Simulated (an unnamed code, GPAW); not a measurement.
# Accuracy in the optics of InGaSe2 (model structure)

How far do the settings move the optical read-outs of InGaSe2 (model structure)? The cell was made here by substitution or stacking, whether or not such a phase is known. The cell is first relaxed with the unnamed code.

Calculated with GPAW 26.7.0; DFT, revPBE, plane-wave PAW (GPAW data sets), scalar-relativistic, RPA, optical limit.

This is a report of a sequence of runs, with most program output left out.

## Step 1: Set-up

The cell holds 4 atoms: 1 In, 2 Se and 1 Ga. Cell: a = 3.915 Å, b = 3.915 Å, c = 33.643 Å, α = 90.0°, β = 90.0°, γ = 60.0°. The Ga of the upper face replaced by In in a single layer of GaSe. Vacuum lies along c. The height across the vacuum is the one that the program set for its solve, not the one typed.

## Step 2: Relaxation

The structure was built or cut out here, so it is relaxed before any spectrum is computed.

This step: DFT, revPBE, plane-wave PAW, default files, scalar-relativistic, relaxation (unnamed code).

input.yaml

```yaml
crystal:
  lattice:
    - [3.9145426182, 0.0, 0.0]
    - [1.9572713091, 3.3900933516, 0.0]
    - [0.0, 0.0, 20.74487116]
  atoms:
    - { symbol: In, position: [0.0, 0.0, 0.56086534] }
    - { symbol: Se, position: [0.6666666667, 0.6666666667, 0.61861566] }
    - { symbol: Se, position: [0.6666666667, 0.6666666667, 0.38138434] }
    - { symbol: Ga, position: [0.0, 0.0, 0.43908341] }
  periodic: [true, true, false]
kpoints:
  mp_grid: { grid: [7, 7, 1] }
scf:
  occupations: { method: fermi_dirac, width: 0.05 }
hamiltonian:
  xc: revpbe
output:
  forces: true
  stress: true
relax:
  f_tol: 0.02
  max_steps: 50
  cell: {}
```

On the command line:

```
$ dft run input.yaml --threads 1 --pin off --max-ram 4096MiB --backend cpu --events-out ev --progress --plain --runs-dir out
```

Elapsed: 69 s, on 1 thread of Arm Neoverse V1, shared host; peak memory 0.58 GiB.

With the open boundary the program solves in a cell lengthened to 33.6 Å along the normal; volumes below are of that cell.

The steps of the relaxation:

| step | energy less that of the first step (eV) | largest force component (eV/Å) | volume (Å³) |
| --- | --- | --- | --- |
| 1 | 0.0000 | 1.4030 | 446.46 |
| 2 | -0.1863 | 0.5718 | 453.92 |
| 3 | -0.2135 | 0.0749 | 458.30 |
| 4 | -0.2152 | 0.0214 | 461.34 |
| 5 | -0.2154 | 0.0072 | 463.20 |
| 6* | -0.2162 | 0.0071 | 463.20 |

Relaxation steps marked * repeat the geometry before them on a plane-wave basis chosen anew for their cell, so energy and pressure can jump there.

Forces are held to the 6 operations that the run works with; a distortion that breaks them can't arise in this run.

| cell as run | before | after | change |
| --- | --- | --- | --- |
| a (Å) | 3.915 | 3.987 | +1.9 % |
| b (Å) | 3.915 | 3.987 | +1.9 % |

The atoms that moved most (Å, along periodic axes as changes of fractional coordinates times the final cell, across vacuum about the mean position):

| atom | dx | dy | dz | length |
| --- | --- | --- | --- | --- |
| Se2 | 0.000 | 0.000 | 0.161 | 0.161 |
| Ga4 | 0.000 | 0.000 | -0.128 | 0.128 |
| Se3 | 0.000 | 0.000 | -0.053 | 0.053 |
| In1 | 0.000 | 0.000 | 0.020 | 0.020 |

Final coordinates:

```xyz
4
Lattice="3.9873 0.0000 0.0000 1.9936 3.4531 0.0000 0.0000 0.0000 33.6427" Properties=species:S:1:pos:R:3
In    0.0000    0.0000   11.6549
Se    3.9873    2.3020   12.9946
Se    3.9873    2.3020    7.8586
Ga    0.0000    0.0000    8.9806
```

The relaxation ends with a largest force component of 0.0071 eV/Å.

## Step 3: Ground state

First the ground state: is it a metal or has it a gap?

This step: DFT, revPBE, plane-wave PAW (GPAW data sets), scalar-relativistic, ground state (GPAW 26.7.0).

The cell differs from the one that the last finished run ended in (c 33.643 → 20.745 Å).

gs.py

```python
from ase import Atoms
from ase.dft.bandgap import bandgap
from gpaw import GPAW, PW, FermiDirac

atoms = Atoms(['In', 'Se', 'Se', 'Ga'],
              cell=[[3.987257418903, -0.000000000029, 0.000000000000],
                    [1.993628709476, 3.453066216183, 0.000000000000],
                    [0.000000000000, 0.000000000000, 20.744871160000]],
              scaled_positions=[[0.000000000000, 0.000000000000, 0.559211514800],
                                [0.666666666667, 0.666666666667, 0.623790443300],
                                [0.666666666667, 0.666666666667, 0.376209556700],
                                [0.000000000000, 0.000000000000, 0.430298862300]],
              pbc=[True, True, False])
atoms.calc = GPAW(mode=PW(500), xc='revPBE', kpts={'size': (7, 7, 1), 'gamma': True},
                  occupations=FermiDirac(0.05), maxiter=150, txt='gs.txt')
print('energy (eV)', atoms.get_potential_energy())
print('Fermi level (eV)', atoms.calc.get_fermi_level())
print('valence electrons', atoms.calc.get_number_of_electrons())
print('gap (eV)', bandgap(atoms.calc, output=None)[0])
print('direct gap (eV)', bandgap(atoms.calc, direct=True, output=None)[0])
atoms.calc.write('gs.gpw')
```

On the command line:

```
$ OMP_NUM_THREADS=1 python gs.py
```

Read-outs, printed or worked out from the files:

| Quantity | Value |
| --- | --- |
| energy | -13.79 eV |
| Fermi energy | -1.387 eV |
| gap on the k-mesh | 1.294 eV |
| direct gap on the mesh | 1.378 eV |
| electrons | 28 |

There is a gap, 1.29 eV on this mesh (points off the mesh can give less), so no carriers' term is needed.

## Step 4: Bands for the response

At the fixed density, many empty bands are solved on the mesh of the response, since the spectrum sums over them.

This step: DFT, revPBE, plane-wave PAW (GPAW data sets), scalar-relativistic, bands at fixed density (GPAW 26.7.0).

nscf.py

```python
from ase.dft.bandgap import bandgap
from gpaw import GPAW, FermiDirac

calc = GPAW('gs.gpw').fixed_density(kpts={'size': (18, 18, 1), 'gamma': True}, nbands=67, convergence={'bands': 61},
                                    occupations=FermiDirac(0.001), txt='nscf.txt')
print('gap (eV)', bandgap(calc, output=None)[0])
print('direct gap (eV)', bandgap(calc, direct=True, output=None)[0])
print('top band over the Fermi level (eV)', min(calc.get_eigenvalues(kpt=k)[60] for k in range(len(calc.get_ibz_k_points()))) - calc.get_fermi_level())
calc.write('full.gpw', mode='all')
```

On the command line:

```
$ OMP_NUM_THREADS=1 python nscf.py
```

Read-outs, printed or worked out from the files:

```
gap on the k-mesh : 1.292 eV
```

## Step 5: Dielectric function, RPA

Transitions between filled and empty bands, summed over the zone, give the optical response, so mesh, band count and broadening shape it.

The induced potential is part of this response.

This step: DFT, revPBE, plane-wave PAW (GPAW data sets), scalar-relativistic, RPA, optical limit (GPAW 26.7.0).

df.py

```python
from gpaw.response.df import DielectricFunction

df = DielectricFunction('full.gpw', frequencies={'type': 'nonlinear', 'domega0': 0.03, 'omega2': 8},
                        ecut=80,
                        eta=0.05,
                        nbands=61,
                        truncation='2D',
                        txt='df.txt')
for direction in ['x', 'z']:
    df.get_polarizability(xc='RPA', direction=direction, filename=f'df_{direction}.csv')
```

On the command line:

```
$ OMP_NUM_THREADS=1 python df.py
```

Numbers from this step:

| Property | Result |
| --- | --- |
| static polarisability along x | 4.081 Å |

The absorbance of the free sheet, E ∥ x has structure finer than the step of the table below, so its rows give means over 0.5 eV, whole bins alone (the curve runs from 0 to 17.6 eV). Peaks (eV: height): 4.16: 26.2, 4.61: 19.0, 6.23: 17.3.

Sum at mesh points, not converged in k; values under the direct gap are tails of Lorentzian lines. Table of absorbance of the free sheet, E ∥ x by photon energy; means over each step:

| photon energy (eV) | absorbance of the free sheet, E ∥ x (%) |
| --- | --- |
| 0.5 | 0.00477 |
| 1.0 | 0.0231 |
| 1.5 | 0.223 |
| 2.0 | 0.984 |
| 2.5 | 2.60 |
| 3.0 | 4.04 |
| 3.5 | 8.66 |
| 4.0 | 21.3 |
| 4.5 | 16.8 |
| 5.0 | 13.0 |
| 5.5 | 12.0 |
| 6.0 | 14.5 |
| 6.5 | 14.3 |
| 7.0 | 13.0 |
| 7.5 | 10.2 |
| 8.0 | 8.64 |
| 8.5 | 6.51 |
| 9.0 | 7.02 |
| 9.5 | 6.62 |
| 10.0 | 6.14 |
| 10.5 | 5.47 |
| 11.0 | 4.94 |
| 11.5 | 4.79 |
| 12.0 | 3.79 |
| 12.5 | 3.26 |
| 13.0 | 2.56 |
| 13.5 | 2.77 |
| 14.0 | 2.40 |
| 14.5 | 2.60 |
| 15.0 | 2.66 |
| 15.5 | 3.01 |
| 16.0 | 3.01 |
| 16.5 | 2.97 |
| 17.0 | 2.70 |

## Step 6: Tetrahedron sum

Another way to do the sum over the zone.

df.py: that of step 5 with these lines changed.

```diff
@@ -7,4 +7,5 @@
                         truncation='2D',
+                        integrationmode='tetrahedron integration',
                         txt='df.txt')
-for direction in ['x', 'z']:
+for direction in ['x']:
     df.get_polarizability(xc='RPA', direction=direction, filename=f'df_{direction}.csv')
```

On the command line:

```
$ OMP_NUM_THREADS=1 python df.py
```

This step gave:

* static polarisability along x: 4.058 Å

The tetrahedron sum gives smoother curves; where it departs from the point sum, at least one of the two isn't converged on this mesh.

The absorbance of the free sheet has structure finer than the step of the table below, so its rows give means over 0.5 eV, whole bins alone (the curve runs from 0 to 17.6 eV). Peaks (eV: height): base run 4.16: 26.2, 4.61: 19.0, 6.23: 17.3; tetrahedron sum 4.02: 24.3, 6.18: 17.7.

The runs together. Table of absorbance of the free sheet by photon energy; means over each step:

| photon energy (eV) | base run (%) | tetrahedron sum (%) |
| --- | --- | --- |
| 0.5 | 0.00477 | 0.00453 |
| 1.0 | 0.0231 | 0.0211 |
| 1.5 | 0.223 | 0.145 |
| 2.0 | 0.984 | 0.856 |
| 2.5 | 2.60 | 2.71 |
| 3.0 | 4.04 | 4.10 |
| 3.5 | 8.66 | 8.70 |
| 4.0 | 21.3 | 20.4 |
| 4.5 | 16.8 | 17.5 |
| 5.0 | 13.0 | 13.6 |
| 5.5 | 12.0 | 11.9 |
| 6.0 | 14.5 | 14.5 |
| 6.5 | 14.3 | 14.2 |
| 7.0 | 13.0 | 13.2 |
| 7.5 | 10.2 | 9.94 |
| 8.0 | 8.64 | 8.85 |
| 8.5 | 6.51 | 6.73 |
| 9.0 | 7.02 | 6.96 |
| 9.5 | 6.62 | 6.53 |
| 10.0 | 6.14 | 6.10 |
| 10.5 | 5.47 | 5.54 |
| 11.0 | 4.94 | 5.01 |
| 11.5 | 4.79 | 4.76 |
| 12.0 | 3.79 | 3.75 |
| 12.5 | 3.26 | 3.32 |
| 13.0 | 2.56 | 2.57 |
| 13.5 | 2.77 | 2.80 |
| 14.0 | 2.40 | 2.36 |
| 14.5 | 2.60 | 2.66 |
| 15.0 | 2.66 | 2.71 |
| 15.5 | 3.01 | 3.06 |
| 16.0 | 3.01 | 3.02 |
| 16.5 | 2.97 | 2.97 |
| 17.0 | 2.70 | 2.73 |

The static polarisability goes from 4.08 to 4.06 Å.

## Step 7: One more variant

In this try the input is made faulty on purpose, to show what that does.

df.py: that of step 6 with these lines changed.

```diff
@@ -5,5 +5,4 @@
                         eta=0.05,
-                        nbands=61,
+                        nbands=121,
                         truncation='2D',
-                        integrationmode='tetrahedron integration',
                         txt='df.txt')
```

On the command line:

```
$ OMP_NUM_THREADS=1 python df.py
```

The run ended with an error.

The fault put into the input: more bands than the ground-state file holds.

The cure is to go back to the base run's input.

## Step 8: Local-field cutoff, 100 eV

Local fields come from the short-wavelength part of the response; the cutoff sets how many plane waves describe it.

df.py

```python
from gpaw.response.df import DielectricFunction

df = DielectricFunction('full.gpw', frequencies={'type': 'nonlinear', 'domega0': 0.03, 'omega2': 8},
                        ecut=100,
                        eta=0.05,
                        nbands=61,
                        truncation='2D',
                        txt='df.txt')
for direction in ['z']:
    df.get_polarizability(xc='RPA', direction=direction, filename=f'df_{direction}.csv')
```

On the command line:

```
$ OMP_NUM_THREADS=1 python df.py
```

The Im polarisability per area has structure finer than the step of the table below, so its rows give means over 0.5 eV, whole bins alone (the curve runs from 0 to 17.6 eV). Peaks (eV: height): base run 9.35: 0.375, 13.86: 1.32, 15.54: 1.15; local-field cutoff, 100 eV 9.35: 0.374, 13.86: 1.32, 15.54: 1.15.

The runs together. The Im polarisability per area by photon energy; means over each step:

| photon energy (eV) | base run (Å) | local-field cutoff, 100 eV (Å) |
| --- | --- | --- |
| 0.5 | 3.2e-4 | 3.2e-4 |
| 1.0 | 9.6e-4 | 9.6e-4 |
| 1.5 | 0.00919 | 0.00916 |
| 2.0 | 0.0159 | 0.0159 |
| 2.5 | 0.0216 | 0.0215 |
| 3.0 | 0.0254 | 0.0253 |
| 3.5 | 0.0296 | 0.0295 |
| 4.0 | 0.0340 | 0.0339 |
| 4.5 | 0.0830 | 0.0826 |
| 5.0 | 0.0677 | 0.0679 |
| 5.5 | 0.0823 | 0.0823 |
| 6.0 | 0.127 | 0.127 |
| 6.5 | 0.0915 | 0.0916 |
| 7.0 | 0.0792 | 0.0793 |
| 7.5 | 0.0992 | 0.0993 |
| 8.0 | 0.169 | 0.169 |
| 8.5 | 0.213 | 0.212 |
| 9.0 | 0.258 | 0.258 |
| 9.5 | 0.325 | 0.325 |
| 10.0 | 0.263 | 0.264 |
| 10.5 | 0.261 | 0.261 |
| 11.0 | 0.483 | 0.482 |
| 11.5 | 0.526 | 0.526 |
| 12.0 | 0.643 | 0.643 |
| 12.5 | 0.732 | 0.731 |
| 13.0 | 0.960 | 0.959 |
| 13.5 | 1.18 | 1.18 |
| 14.0 | 1.22 | 1.22 |
| 14.5 | 1.12 | 1.12 |
| 15.0 | 0.951 | 0.954 |
| 15.5 | 0.969 | 0.973 |
| 16.0 | 0.750 | 0.754 |
| 16.5 | 0.750 | 0.749 |
| 17.0 | 0.721 | 0.720 |

## Step 9: Scissors of 1 eV

The gap is opened by hand; the transitions move up and the static response falls.

df.py

```python
from gpaw.response.df import DielectricFunction

df = DielectricFunction('full.gpw', frequencies={'type': 'nonlinear', 'domega0': 0.03, 'omega2': 8},
                        ecut=80,
                        eta=0.05,
                        nbands=61,
                        truncation='2D',
                        eshift=1,
                        txt='df.txt')
for direction in ['x']:
    df.get_polarizability(xc='RPA', direction=direction, filename=f'df_{direction}.csv')
```

On the command line:

```
$ OMP_NUM_THREADS=1 python df.py
```

This step gave:

| Item | Value |
| --- | --- |
| static polarisability along x | 3.371 Å |

The absorbance of the free sheet has structure finer than the step of the table below, so its rows give means over 0.5 eV, whole bins alone (the curve runs from 0 to 17.6 eV). Peaks (eV: height): base run 4.16: 26.2, 4.61: 19.0, 6.23: 17.3; scissors of 1 eV 5.12: 30.7, 5.61: 22.4, 7.21: 19.8.

The runs together. The absorbance of the free sheet by photon energy; means over each step:

| photon energy (eV) | base run (%) | scissors of 1 eV (%) |
| --- | --- | --- |
| 0.5 | 0.00477 | 0.00212 |
| 1.0 | 0.0231 | 0.00868 |
| 1.5 | 0.223 | 0.0226 |
| 2.0 | 0.984 | 0.0548 |
| 2.5 | 2.60 | 0.373 |
| 3.0 | 4.04 | 1.47 |
| 3.5 | 8.66 | 3.62 |
| 4.0 | 21.3 | 5.33 |
| 4.5 | 16.8 | 10.9 |
| 5.0 | 13.0 | 25.0 |
| 5.5 | 12.0 | 19.9 |
| 6.0 | 14.5 | 15.3 |
| 6.5 | 14.3 | 14.1 |
| 7.0 | 13.0 | 16.7 |
| 7.5 | 10.2 | 16.3 |
| 8.0 | 8.64 | 14.8 |
| 8.5 | 6.51 | 11.6 |
| 9.0 | 7.02 | 9.77 |
| 9.5 | 6.62 | 7.34 |
| 10.0 | 6.14 | 7.86 |
| 10.5 | 5.47 | 7.39 |
| 11.0 | 4.94 | 6.83 |
| 11.5 | 4.79 | 6.06 |
| 12.0 | 3.79 | 5.47 |
| 12.5 | 3.26 | 5.28 |
| 13.0 | 2.56 | 4.17 |
| 13.5 | 2.77 | 3.58 |
| 14.0 | 2.40 | 2.82 |
| 14.5 | 2.60 | 3.02 |
| 15.0 | 2.66 | 2.61 |
| 15.5 | 3.01 | 2.83 |
| 16.0 | 3.01 | 2.90 |
| 16.5 | 2.97 | 3.27 |
| 17.0 | 2.70 | 3.27 |

The static polarisability goes from 4.08 to 3.37 Å.

## Step 10: Result

Missteps, static runs and runs along another axis are left out of this table.

The series side by side:

| no. | run | static polarisability along x (Å) |
| --- | --- | --- |
| 1 | dielectric function, RPA | 4.081 |
| 2 | tetrahedron sum | 4.058 |
| 3 | scissors of 1 eV | 3.371 |

## Step 11: Summary of results

```yaml
static_polarisability_along_x: 4.08 Å
```

The static polarisability, missteps apart, moves most in “scissors of 1 eV” (-17 %). It changes by under 1 % in “tetrahedron sum”. On the mesh the gap is 1.29 eV and the least direct gap 1.38 eV, so on this mesh the band edges lie at different points. Across the runs of step 10 the static polarisability along x runs from 3.37 Å (scissors of 1 eV) to 4.08 Å (dielectric function, RPA). Excitons and phonon-assisted transitions are missing; revPBE gaps are as a rule too small, which pulls the onset down and the polarisability up. Spin-orbit coupling is left out although heavy atoms are present. The curves end at 18 eV, about where the summed bands run out. GPAW gives the polarisability directly, with the Coulomb interaction cut off across the sheet. In the base run the sum runs over mesh points 0.10 Å⁻¹ apart with no interpolation, so peaks are partly noise of the mesh and static values carry its error.

[Machine, clock and banner lines and Python warnings are left out of the logs.]

[Logs are printed without paths, hosts, clocks, repeated set-up lines and the standing remarks that a program may print on its own settings, such as how far it seeks lower states.]

[Hosts, paths, dates, database ids (printed as entryN), source tags and the programs' standing remarks are cut or masked in the printed files.]
